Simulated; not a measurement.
Rows from a G0W0 calculation on SiO2 (I2_12_12_1) (G0W0 on LDA, plane waves, PAW; 6×6×6 mesh, 476 empty bands, screening to 130 eV, hard PAW files), in eV. Spin-orbit coupling is left out.

```
row      Σx     Σc     Vxc     Z
  A   -6.04  -3.92  -11.64  0.86
  B  -26.55   4.27  -20.75  0.80
  C   -8.75  -4.29  -15.01  0.84
  D   -8.55  -4.28  -14.77  0.85
  E   -8.93  -3.66  -14.15  0.86
  F  -26.74   4.30  -20.93  0.80
```

Q: Which rows are filled states and which are empty ones, and how can one tell?

Filled: B and F. Empty: A, C, D and E. The sign of Σc tells: for a filled state bare exchange, which holds its interaction with itself, lies below Vxc (Σx − Vxc is -5.8 eV or lower here) and screening gives part back as a positive Σc. For an empty state Σx lies above Vxc (+5.2 eV or more) and the Coulomb hole leaves Σc negative.

Measured cost: 5.1 min on 1 × NVIDIA GB200 with 16 threads of Arm Neoverse V2, shared host (G0W0, LDA, SiO2, 12 atoms, k-mesh 6×6×6, cutoff 930 eV, 476 empty bands, screening cutoff 130 eV, contour deformation).

[Paths, hosts, dates, memory and timing lines, banners, echoed tables and standing remarks are left out of the program output.]

[Logs are printed without paths, hosts, clocks, repeated set-up lines and the standing remarks that a program may print on its own settings, such as how far it seeks lower states.]

[Runs of the session that timed out or met a known fault of the program may be left out.]

[Cells called generated may have been cut or substituted from an entry of the Crystallography Open Database or the Materials Project.]

[Hosts, paths, dates, database ids (printed as entryN), source tags and the programs' standing remarks are cut or masked in the printed files.]
